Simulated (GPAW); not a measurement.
The Se K edge of atom 1 in TiSe2 (P-3m1), with 3 Ti at 2.55 Å (pyramidal, site symmetry 3m), was computed in 2 ways: excited-electron core hole (neutral cell) and no core hole. Program and functional: GPAW, PBE, Gaussian full width 2.33 eV up to 4 eV, rising linearly to 3.5 eV at 25 eV; cells of 3 and 12 atoms (the run without a hole in the smaller).

Each run is counted from its own lowest empty level or Fermi level and scaled to a mean of 1 over its first 20 eV.

```
E (eV)  run 1  run 2
 -2.00   0.02   0.02
 -1.25   0.09   0.11
 -0.50   0.30   0.34
  0.25   0.64   0.72
  1.00   0.97   1.08
  1.75   1.18   1.31
  2.50   1.25   1.47
  3.25   1.02   1.42
  4.00   0.59   0.99
  4.75   0.34   0.49
  5.50   0.42   0.29
  6.25   0.70   0.41
  7.00   1.01   0.68
  7.75   1.21   0.95
  8.50   1.28   1.12
  9.25   1.31   1.19
 10.00   1.39   1.24
 10.75   1.48   1.31
 11.50   1.46   1.36
 12.25   1.31   1.34
 13.00   1.12   1.24
 13.75   0.98   1.09
 14.50   0.91   0.95
 15.25   0.89   0.88
 16.00   0.89   0.88
 16.75   0.91   0.91
 17.50   0.93   0.92
 18.25   0.91   0.90
 19.00   0.88   0.87
 19.75   0.85   0.83
 20.50   0.86   0.79
 21.25   0.92   0.79
 22.00   1.01   0.83
 22.75   1.07   0.89
 23.50   1.07   0.94
 24.25   1.02   0.95
 25.00   0.96   0.93
 25.75   0.91   0.88
 26.50   0.90   0.83
 27.25   0.94   0.80
 28.00   1.02   0.83
 28.75   1.11   0.90
 29.50   1.18   0.98
 30.25   1.21   1.05
 31.00   1.21   1.08
 31.75   1.18   1.08
```

Q: Which run is which?

Run 1: excited-electron core hole (neutral cell) (area from −2 to 6 eV 5.2, main maxima 2.4 eV (1.25), 11.0 eV (1.49), 17.6 eV (0.93) and 23.2 eV (1.08)). Run 2: no core hole (area from −2 to 6 eV 6.2, main maxima 2.8 eV (1.50), 11.6 eV (1.36), 17.4 eV (0.92) and 24.2 eV (0.95)). With each curve scaled to its own mean, the area from −2 to 6 eV with the hole is 5.2 against 6.2, and the centre of weight from −1 to 20 eV moves by +0.3 eV (first and strongest maxima below 20 eV: 2.8 eV (1.50), 11.6 eV (1.36) and 17.4 eV (0.92) without the hole, 2.4 eV (1.25), 11.0 eV (1.49) and 17.6 eV (0.93) with it): the near-edge weight falls against the higher-lying part.

What the underlying runs cost (GPAW, PBE, TiSe2, cutoff 430 eV), all on 4 MPI ranks of Arm Neoverse V2, shared host:

| run | atoms | k-mesh | spectrum's k-mesh | empty bands | core hole | wall time |
| --- | --- | --- | --- | --- | --- | --- |
| SCF | 3 | 8×8×4 | – | – | – | 8.7 s |
| core-level spectrum | 3 | 11×11×6 | 6×6×3 | 47 | – | 26 s |
| core-level spectrum | 12 | 3×3×3 | 3×3×3 | 177 | XCH | 3.7 min |

[Banner, clock and machine lines of the logs are left out without a mark of their own.]

[Logs are printed without paths, hosts, clocks, repeated set-up lines and the standing remarks that a program may print on its own settings, such as how far it seeks lower states.]

[Hosts, paths, dates, database ids (printed as entryN), source tags and the programs' standing remarks are cut or masked in the printed files.]

[Lists of maxima count a maximum above −3 eV only where it reaches 4 % of the highest in the window and stands out from its surroundings by 2 % of it (1.5 % where it reaches 55 %); shoulders and weaker maxima are passed over, and of the rest the first, up to two pre-edge ones and the few strongest are named.]
